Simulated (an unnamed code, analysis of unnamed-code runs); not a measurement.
# The hydrogen interstitial H_i (bond centre, by O) in Ga2O3 (R-3c) at charge +1, part 2 of 2

Wanted: the geometry of H_i (bond centre, by O) at charge +1 in Ga2O3 (R-3c), and the states that it brings. We take a cell of 80 host atoms with 1 H put in.

unnamed code; plane-wave PAW DFT, PBE; relaxation and single points of a defect supercell at fixed charge in a uniform background.

So far: The structure; Relaxing the atoms, PBE.

### 3. Levels and charges at this geometry

Level of this step: plane-wave PAW DFT, PBE; single point of a charged defect supercell on the structure relaxed with PBE; PAW set soft_1 (unnamed code).

This run also reports how far each state near the gap is spread.

qp1.point/input.yaml reads:

```yaml
crystal:
  checkpoint: "../qp1.relax_smeared.run"
  host: checkpoint
total_charge: 1
basis:
  ecutwfc: 420
  xc_grid: 2
hamiltonian:
  xc: pbe
  pseudopotentials: { kind: paw, paw: { folder: soft_1 } }
kpoints:
  mp_grid: { grid: [1, 1, 1] }
scf:
  occupations: { method: fermi_dirac, width: 0.01 }
  max_iter: 80
output:
  forces: true
  eigenvalues: true
  charged_corrections:
    epsilon: [4.48, 4.48, 4.34]
    static_epsilon: [13.08, 13.08, 18.82]
    defect_position: [0.526396, 0.352188, 0.450605]
  eigenstates: { localisation: true }
  populations: true
  band_densities: [{ bands: [v1, v1] }, { bands: [c1, c1] }]
  write_density: true
  write_potential: true
  volumetric_format: npy
  elf: true
checkpoint:
  read: "../qp1.relax_smeared.run"
  write: "../qp1.point.run"
  compress: false
  write_wavefunctions: false
  write_every: 100000
```

Started as:

```bash
dft run input.yaml --threads 4 --pin off --max-ram 11304MiB --backend cpu --events-out ev --progress --plain --runs-dir out
```

Numbers of over 12 decimals in the logs are rounded to 6 here.

The log of the run:

```text
[...]
crystal.checkpoint: the structure is that of <dir>, a `relax` run, at its step 17: its result, under pbe at a charge of 1 e; 81 atoms read, 0 with a starting moment; crystal.structure_sha256 for this input is
[...]
Crystal: 81 atoms, lattice volume = 804.916 Å³
Basis set: ecut = 420 eV, 15679 PW (Γ), exchange–correlation on 150×150×150 points (8 copies of the dense FFT grid, shifted against one another)
Bands: 433, of which v1, the nominal top of the filled ones, is band 352 counted from 1 (351 counted from 0)
Symmetry: 1 space group operations
[...]
k-points: 1
[...]
SCF iter   1: F=—  HF=-148344.101555 eV  |F-HF|=—  |Δ(HF+E_count)|=         —  Δρ=2.96e-6  dr2=6.23e-8  ethr=2.80e-11  ⟨swp⟩=3.0  Hψ=1064  notcnv=0
[...]
SCF iter   2: F=-148344.101555 eV  HF=-148344.101555 eV  |F-HF|=9.02e-10  |Δ(HF+E_count)|=   1.98e-9  Δρ=1.45e-6  dr2=2.12e-8  ethr=8.84e-12  ⟨swp⟩=7.0  Hψ=2492  notcnv=0
SCF 1 converged in 2 iterations: F = -148344.101555 eV  dr2 = 2.12e-8
[...]
SCF converged after 2 iterations
Free energy (F): -148344.101555 eV
[...]
Internal energy: -148344.101555 eV  (E = F + TS)
E sigma→0 (E₀):  -148344.101555 eV
Fermi energy:    9.730640 eV
[...]
--- Forces (eV/Å), atoms counted from 1 ---
  atom   1  Ga    -0.00015036     0.00036899     0.00017049
  atom   2  Ga     0.00009349    -0.00082083     0.00067464
  [... 12 atoms left out ...]
  atom  15  O     -0.00086360     0.00064209     0.00027996
  [... 3 atoms left out ...]
  atom  19  O      0.00011430     0.00084828     0.00036358
  atom  20  O      0.00020563    -0.00078745     0.00078850
  [... 8 atoms left out ...]
  atom  29  O     -0.00039466    -0.00016750     0.00051327
  [... 12 atoms left out ...]
  atom  42  Ga    -0.00084765     0.00011662    -0.00108403
  [... 4 atoms left out ...]
  atom  47  O     -0.00003161     0.00033655     0.00048131
  atom  48  O     -0.00042776     0.00039001     0.00068243
  [... 4 atoms left out ...]
  atom  53  Ga    -0.00049761     0.00027474     0.00136484
  [... 27 atoms left out ...]
  atom  81  H     -0.00065799     0.00048659    -0.00171136
  max |Σ_I F_I| component: 4.71e-5 eV/Å
[...]
F Makov-Payne    = n/a  (the rows are of the electrons' constant alone; dft place-levels tells what screens the charge)
[...]
--- Band table (eV) ---
[...]
--- Löwdin populations: 81 sites ---
  site symbol       q [e]
     0     Ga     11.9520
     1     Ga     11.9391
  [... 12 atoms left out ...]
    14      O      6.6571
  [... 3 atoms left out ...]
    18      O      6.6519
    19      O      6.6633
  [... 8 atoms left out ...]
    28      O      6.6635
  [... 12 atoms left out ...]
    41     Ga     11.9434
  [... 4 atoms left out ...]
    46      O      6.6592
    47      O      6.5948
  [... 4 atoms left out ...]
    52     Ga     11.9378
  [... 27 atoms left out ...]
    80      H      0.6282
  spilling = 0.002346 (of n_electrons = 704.000000)
--- Band densities, each state counted as filled ---
  window                                       electrons  max residual (eV)  cut levels
  bands: [v1, v1]                               2.000000             1.8e-9           0
  bands: [c1, c1]                               2.000000             2.2e-5           0
```

It took 11 s on 4 threads of Arm Neoverse V2, shared host; peak memory 1.3 GiB; 39 s of CPU time.

From eigenstates.tsv, first k-point; energies on the run's zero. The participation number counts the atoms that a state is spread over, of 81; bands count from 0.

| spin | band | energy (eV) | occupation | participation | largest share on | share |
| --- | --- | --- | --- | --- | --- | --- |
| both | 346 | 8.438 | 2.00 | 33.0 | O6 | 0.07 |
| both | 347 | 8.446 | 2.00 | 40.5 | O16 | 0.05 |
| both | 348 | 8.458 | 2.00 | 36.8 | O55 | 0.06 |
| both | 349 | 8.466 | 2.00 | 29.1 | O67 | 0.10 |
| both | 350 | 8.470 | 2.00 | 33.8 | O50 | 0.06 |
| both | 351 | 8.481 | 2.00 | 27.6 | O35 | 0.07 |
| both | 352 | 10.975 | 0.00 | 77.6 | Ga53 | 0.02 |
| both | 353 | 14.010 | 0.00 | 65.0 | Ga54 | 0.05 |
| both | 354 | 14.077 | 0.00 | 69.1 | Ga11 | 0.03 |
| both | 355 | 14.449 | 0.00 | 30.5 | Ga53 | 0.10 |
| both | 356 | 14.538 | 0.00 | 40.4 | Ga11 | 0.07 |

Under PBE at the zone centre alone, the highest filled state is spread over 28 of 81 atoms, and the lowest empty one, 2.49 eV above it, is spread over 78 of 81 atoms.

Löwdin populations of the atoms near the centre, and their excess over far atoms of the same element, which can also hold differences between inequivalent host sites (the log counts sites from 0):

| atom | distance from the centre (Å) | electrons | excess |
| --- | --- | --- | --- |
| O48 | 0.85 | 6.595 | -0.062 |
| Ga1 | 1.17 | 11.952 | 0.009 |
| H81 | 1.31 | 0.628 | - |
| O15 | 2.26 | 6.657 | 0.000 |
| O20 | 2.35 | 6.663 | 0.006 |
| O47 | 2.37 | 6.659 | 0.002 |
| O29 | 2.40 | 6.664 | 0.007 |
| Ga53 | 2.45 | 11.938 | -0.005 |

Smooth density of the highest filled band in the bc plane at fractional x = 0.526, through the centre, with atoms of O and Ga and H within 0.45 Å of it.

Ten steps, logarithmic in the rise over the least value, from '0' (0.00 × 1e-2 Å⁻³) to '9' (7.45 × 1e-2 Å⁻³), each cell a mean:
```
000010000222100000000000000000
000000000001000000000000000000
000000000000000000000000000000
110000000000000013210000110000
132000012101100014652000244200
124210014554310133674200167510
012101013688741034344200257520
000000001466652012311100146510
000000000022122011110000013320
000000000000000012100000111111
000000000000000001110001221000
000000000000000011210001343100
000000000010000001221000243200
000000000000000000122100012100
000000000000001222001000000000
000000000000001355420000000000
001100000110000258852102331000
014652000133100025763112477200
003664100013100012331001279720
000243100013310002342000016641
011000000001110001122000000221
014300001100000002200001100000
002310012321000001200002210000
000000002332100000000001221000
```
Columns run along b (10.8 Å), rows up along c (10.8 Å). Atoms in or near the plane, at fractional coordinates: O at (0.12, 0.28), O at (0.12, 0.77), O at (0.62, 0.78), Ga at (0.07, 0.08), O at (0.38, 0.22), Ga at (0.07, 0.58), O at (0.37, 0.71), Ga at (0.57, 0.07), O at (0.87, 0.22), Ga at (0.57, 0.57), O at (0.87, 0.73), H at (0.36, 0.53).

Smooth density of the lowest empty band in the bc plane at fractional x = 0.526, through the centre, with atoms of O and Ga and H within 0.45 Å of it.

Ten even steps from '_' (-0.50 × 1e-2 Å⁻³) to '@' (2.79 × 1e-2 Å⁻³), each cell a mean:
```
::::::::::::::::........::::::..::::::::::::::........::::::
::....::::::::::::::::::::::::........::::::::::::::::::::::
..........::....::::::------::..................::::------::
..........::::......::------::..........::::........::----::
....::::..::::..........::::::....::::..::::......::..::::::
....--++--..::::..::++--..::::....--==::..::::..::**++::..::
::..::----....::..::%%@@==..::::....::::....::....++@@**::..
----::........::::..--**++::..----::........::::..::====::..
--------::..............::....--------::....................
--::__::==::::..............::----::::--::................::
::--::::==--::........::::::::::----------::..............::
::::--------::::........::::::::::--------::..............::
::::::::::::::::..........::::::::::::::::::::........::::::
..........::::::::::::::::::::........::::::::::::::::::::::
..................::::::::::::..................::::------::
..........::::........::::::::..........::::........::----::
....::::....::......::..::::::....::::....::......::..::::::
....--==::..::::..::++++::..::....::--::..::::..::**++::..::
::....::::....::....**@@++::..::....::::....::....++@@**::..
::--::........::::..::++++::..::--::........::::..::====::..
--------::....................--------::....................
----..::--::................::----..::--::................::
::----::----::..............::::----::----::..............::
::::------::::................::::--------::..............::
```
Columns run along b (10.8 Å), rows up along c (10.8 Å). Atoms in or near the plane, at fractional coordinates: O at (0.12, 0.28), O at (0.12, 0.77), O at (0.62, 0.78), Ga at (0.07, 0.08), O at (0.38, 0.22), Ga at (0.07, 0.58), O at (0.37, 0.71), Ga at (0.57, 0.07), O at (0.87, 0.22), Ga at (0.57, 0.57), O at (0.87, 0.73), H at (0.36, 0.53).

Electrostatic potential energy in the bc plane at fractional x = 0.526, through the centre, with atoms of O and Ga and H within 0.45 Å of it. With pseudopotentials it is smooth inside the atoms' cores, unlike the true potential.

Ten even steps from '0' (-23 eV) to '9' (16 eV), each cell a mean:
```
999888888777899998877888777899
999999998766679999999998766679
999999999866668999999999866668
899999999987667899999999987667
863588899888878863588898657878
871038888313788871038888201588
776226888400168886337888500058
666778998830037666778888851036
799778999886567688768999998776
699977899888898689976899999998
779986898876789868996788999999
986666788777789987666788789999
998878888767889999877888777899
999999998876789999999998766679
999999999876678999999999866668
899999999987678999999999987667
863588899767878875688898767878
872038888301588872138888301488
886337888600058886337888600058
666778888851027666778888861037
699768999998777688778999998777
689976899999998699977899999998
878986788999999778996789999999
987666788789999987666788789999
```
Columns run along b (10.8 Å; values clipped at the 3rd and 97th percentile), rows up along c (10.8 Å). Atoms in or near the plane, at fractional coordinates: O at (0.12, 0.28), O at (0.12, 0.77), O at (0.62, 0.78), Ga at (0.07, 0.08), O at (0.38, 0.22), Ga at (0.07, 0.58), O at (0.37, 0.71), Ga at (0.57, 0.07), O at (0.87, 0.22), Ga at (0.57, 0.57), O at (0.87, 0.73), H at (0.36, 0.53).

From the caveats of place-levels on the PBE run of this state at the zone centre alone, each cut to its opening words:

- charge +1: it parts from the run at its places by a charge that spreads by about 4 Å along one vector (1.4 Å or more is wide), by its potential at epsilon [4.48, 4.48, [...]
- charge +1: its only k-point is the zone centre, where a defect's energies can be off by tenths of an eV or more
- charge +1: its displacements don't fall off away from the defect: farther atoms stand 0.02 Å off the host's places

### 4. What came out

```json
{"charge": "+1", "total moment": "none, the run has no spin polarisation", "energy gained in the first finished relaxation of this state as set up": "10.07 eV, from the start as set up", "largest displacement from the places given at the start": "1.30 Å", "neighbours of H81": "O 1.00, O 1.76, Ga 2.13, Ga 2.23, O 2.31, Ga 2.40 Å", "highest filled state at the first k-point": "spread over 28 of 81 atoms", "lowest empty state at the first k-point": "2.49 eV above it, spread over 78 of 81 atoms"}
```

At charge +1 the cell relaxes by 10.07 eV from its start (a figure that depends in part on that start) in its first finished relaxation; after the last one (PBE) atoms stand up to 1.30 Å from the places given at the start; at the first k-point the highest filled state is spread over 28 of 81 atoms and the lowest empty one lies 2.49 eV above it. place-levels (PBE) holds charge +1 at 0 μB, and puts (+1/0) at 2.25 eV above the valence top, with a gap of 2.40 eV. The energy fell by 10.074 eV from the randomly displaced start; against the sites as typed, H81 ends farthest off, by 1.30 Å, once the mean shift is taken out. H81 ends 1.31 Å from where it was put, so the defect's name tells the start alone. Against a neutral run at the same places, place-levels reads the difference in charge as wide (4.03 Å where it is widest against the cell, wide from 1.44 Å); the carrier so read can be that of either run. What this leaves open: sampling at the zone centre alone can move energies of charged and open-shell states by tenths of an eV or more in cells of this size; PBE makes the gap too small and tends to spread out bound carriers.

[Logs are printed without paths, hosts, clocks, repeated set-up lines and the standing remarks that a program may print on its own settings, such as how far it seeks lower states.]

[Hosts, paths, dates, database ids (printed as entryN), source tags and the programs' standing remarks are cut or masked in the printed files.]

[A defect's name tells the site on which it was built; relaxed atoms can leave that site.]

[For some hosts the program warned that the k-mesh of the response run may be too coarse for force constants and the static dielectric constant; such warnings are not shown here.]
